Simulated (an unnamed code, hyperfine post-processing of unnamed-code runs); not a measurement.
# Hyperfine shifts in Li2FeSiO4 from spin-polarised DFT, part 2 of 2

Wanted: contact shifts and dipolar anisotropies of 7Li, 29Si and 17O in paramagnetic Li2FeSiO4 at 340 K.

DFT, PBEsol+U, plane-wave PAW, default files, collinear spin, scalar-relativistic.

So far. Step 2 (Saturated spin state): Spin density in the ac plane at fractional y = 0.000, with atoms of Fe and Si and O within 0.2 Å of it.

### Step 3. Reversing single moments

Above the ordering point the moments are not free: their couplings set the Weiss constant, which scales every shift. Reversing one ion measures these couplings, and shows at once how much of each shift that ion sends.

The input, input.yaml:

```yaml
crystal:
  lattice:
    - [4.9072884107, 0.0, 0.0]
    - [0.0, 6.26626978, 0.0]
    - [-0.0005978581, 0.0, 5.275972012]
  atoms:
    - { symbol: Fe, position: [0.4361467332, 0.0, 0.8222605367], spin: -3.3 }
    - { symbol: Fe, position: [0.9362278788, 0.5, 0.1777465686], spin: 3.3 }
    - { symbol: Si, position: [0.4504359568, 0.5, 0.8304966095] }
    - { symbol: Si, position: [0.9504323445, 0.0, 0.1695053796] }
    - { symbol: O, position: [0.8386443666, 0.2148928816, 0.3157499878] }
    - { symbol: O, position: [0.3386105288, 0.7148922765, 0.6842525591] }
    - { symbol: O, position: [0.3386105288, 0.2851077235, 0.6842525591] }
    - { symbol: O, position: [0.8386443666, 0.7851071184, 0.3157499878] }
    - { symbol: O, position: [0.8524145534, 0.0, 0.8709787547] }
    - { symbol: O, position: [0.352445788, 0.5, 0.1290138067] }
    - { symbol: O, position: [0.784597553, 0.5, 0.820010591] }
    - { symbol: O, position: [0.2846124321, 0.0, 0.1800073234] }
    - { symbol: Li, position: [0.9420287494, 0.2500663099, 0.668846118] }
    - { symbol: Li, position: [0.4420610878, 0.2499242637, 0.3311416775] }
    - { symbol: Li, position: [0.4420610878, 0.7500757363, 0.3311416775] }
    - { symbol: Li, position: [0.9420287494, 0.7499336901, 0.668846118] }
magnetization:
  spin_polarized: true
kpoints:
  mp_grid: { grid: [5, 4, 4] }
scf:
  lower_state_search: "off"
  occupations: { method: fermi_dirac, width: 0.02 }
hamiltonian:
  xc: pbesol
  hubbard: [{ species: Fe, l: d, u_eff: 4 }]
output:
  efg:
    contact_densities: true
    quadrupole_moments_barn: { O: -0.02558, Li: -0.0401 }
  forces: false
```

Started as:

```bash
dft run input.yaml --threads 4 --pin off --max-ram 8192MiB --backend cpu --events-out ev --progress --plain --runs-dir out
```

Log:

```text
[a pick of lines, long numbers rounded; other set-up, energy and force rows are left out]
[...]
atom   1  Fe V_zz =   -14.386715   η = 0.9161   by run symmetry: allowed
[...]
atom   2  Fe V_zz =   -14.392382   η = 0.9159   by run symmetry: allowed
[...]
atom   3  Si V_zz =    +0.321214   η = 0.4047   by run symmetry: allowed
[...]
atom   4  Si V_zz =    +0.320406   η = 0.4019   by run symmetry: allowed
[...]
atom   5  O  V_zz =    +5.080604   η = 0.5364   by run symmetry: allowed   C_q = -3.1425 MHz
[...]
atom   6  O  V_zz =    +5.080379   η = 0.5359   by run symmetry: allowed   C_q = -3.1423 MHz
[...]
atom   7  O  V_zz =    +5.080379   η = 0.5359   by run symmetry: allowed   C_q = -3.1423 MHz
[...]
atom   8  O  V_zz =    +5.080604   η = 0.5364   by run symmetry: allowed   C_q = -3.1425 MHz
[...]
atom   9  O  V_zz =    +4.436856   η = 0.7648   by run symmetry: allowed   C_q = -2.7443 MHz
[...]
atom  10  O  V_zz =    +4.438613   η = 0.7638   by run symmetry: allowed   C_q = -2.7454 MHz
[...]
atom  11  O  V_zz =    +3.988617   η = 0.8143   by run symmetry: allowed   C_q = -2.4670 MHz
[...]
atom  12  O  V_zz =    +3.989674   η = 0.8140   by run symmetry: allowed   C_q = -2.4677 MHz
[...]
atom  13  Li V_zz =    +0.034525   η = 0.7573   by run symmetry: allowed   C_q = -0.0335 MHz
[...]
atom  14  Li V_zz =    +0.034439   η = 0.7552   by run symmetry: allowed   C_q = -0.0334 MHz
[...]
atom  15  Li V_zz =    +0.034439   η = 0.7552   by run symmetry: allowed   C_q = -0.0334 MHz
[...]
atom  16  Li V_zz =    +0.034525   η = 0.7573   by run symmetry: allowed   C_q = -0.0335 MHz
[...]
Occupation matrices written to <dir>
```

It took 68 s on 4 threads of Arm Neoverse N1, shared host; peak memory 1 GiB; 4.5 min of CPU time.

The parallel state has -15451.5175 eV at zero smearing. Each flip reverses one ion with all its periodic images. It gives an energy and, by half the change of the contact field, the share of that set of ions in each shift at 340 K (ppm; atoms of one site can get unlike shares):

```csv
atom reversed,energy (eV),change (meV),Li,Si,O(1),O(2),O(3)
Fe1,-15451.5198,-2.4,-4.4 / 48,-195 / 3620,433 / 7370,271 / 12100,313 / 10600
Fe2,-15451.5198,-2.4,-4.4 / 48,-195 / 3620,434 / 7370,271 / 12100,313 / 10600
```

In mean-field theory Θ = ΔE (S + 1) / (6 S k_B), as a plain mean over the flips, not weighted by how often each ion occurs: Θ = -7 K. Couplings between an ion and its own images are missing, and in this cell images lie no farther than 1.2 times the shortest distance between magnetic ions, so couplings that may matter are lost and this Θ is not relied on. Θ = 0 is used for the shifts.

### Step 4. The ladder of functionals

Spin transfer to the ligands hangs on how far the functional delocalises the open shell, so other levels show how much the fields depend on it.

Contact fields (T) with all moments parallel; times on 4 threads of Arm Neoverse N1, shared host.

```csv
level,moment (μB),time,Li,Si,O(1),O(2),O(3)
PBEsol +U Fe 4 eV,8.00,87 s,0.0110,0.867,1.97,3.14,2.75
PBEsol,8.00,60 s,0.0285,0.606,2.57,4.00,3.25
PBEsol +U Fe 3 eV,8.00,70 s,0.0142,0.858,2.14,3.34,2.91
```

### Step 5. Scaling to the paramagnet

The shift is δ = B · g μB (S + 1) / (3 k_B (T − Θ)) with g = 2; at 340 K and Θ = 0 K one tesla gives 3951 ppm. The anisotropy is a sum over point dipoles on the Fe ions, scaled alike; on atoms bound to Fe, spin in their own p shell adds an anisotropy that this leaves out.

```csv
site,nucleus,δ_iso (ppm),reduced anisotropy (ppm),asymmetry
Li,7Li,44,526,0.96
Si,29Si,3420,-561,0.82
O(1),17O,7800,3390,0.11
O(2),17O,12400,3760,0.19
O(3),17O,10900,3110,0.12
```

The reduced anisotropy is δ_zz − δ_iso, with zz the principal value farthest from δ_iso. The Weiss constant adds its own doubt: exchange couplings from semilocal functionals with a U can miss even their sign, and a Θ lower by 100 K would lower every shift by 23 %.

7Li MAS at 11.7 T (193.6 MHz), 62.5 kHz, 340 K; contact and dipolar shift alone, no orbital or quadrupolar part; lines under 1.5 % of the strongest are left out. NMR lines, with heights relative to the strongest:

```csv
position (ppm),label,intensity
-602.1,Li -2,5.6
-279.2,Li -1,28
43.6,Li centre,100
366.4,Li +1,27
689.2,Li +2,5.9
```

### Step 6. Summary of results

```yaml
spin_of_fe: 2.00
weiss_constant_mean_field_rough_not_used: -7 K
7li_contact_shift_at_340_k_theta_0_k: 44 ppm
29si_contact_shift_at_340_k_theta_0_k: 3420 ppm
17o_contact_shift_at_340_k_theta_0_k: 7800, 12400, 10900 ppm
```

At 340 K the Fe moments shift 7Li on Li by 44 ppm, 29Si on Si by 3420 ppm, 17O on O(1) by 7800 ppm, 17O on O(2) by 12400 ppm and 17O on O(3) by 10900 ppm, scaled with a pure Curie law. No measured Weiss constant is at hand, and the one from single flips is too rough to scale with, so the shifts are given for a pure Curie law; each 30 K of Θ would move them by about 9 %. Over the levels shown that keep the moment, the field at Li runs from 0.0110 T (PBEsol +U Fe 4 eV) to 0.0285 T (PBEsol). 2 further runs of this session (trial settings, or flips that did not finish) are not shown. All this holds only well above the ordering temperature and the strongest exchange, neither of which is computed. The orbital (chemical) shift and the pseudocontact shift from g anisotropy are not included. The moment is taken as spin only; Fe in this state can carry an orbital part, which raises the real effective moment. For anions bound to the magnetic ion the point-dipole anisotropy lacks the spin in their own p orbitals, and their lines are broad and relax fast. On O(1) total and valence fields differ by over a quarter of the total (by up to 0.28 times the total); that core part hangs on the functional and on the program's treatment of the cores, and where it exceeds the total neither size nor sign of the shift is settled. The dipole sum is for a spherical crystallite; bulk susceptibility, which broadens real lines, and quadrupolar couplings are left out.

[Logs are printed without paths, hosts, clocks, repeated set-up lines and the standing remarks that a program may print on its own settings, such as how far it seeks lower states.]

[Hosts, paths, dates, database ids (printed as entryN), source tags and the programs' standing remarks are cut or masked in the printed files.]
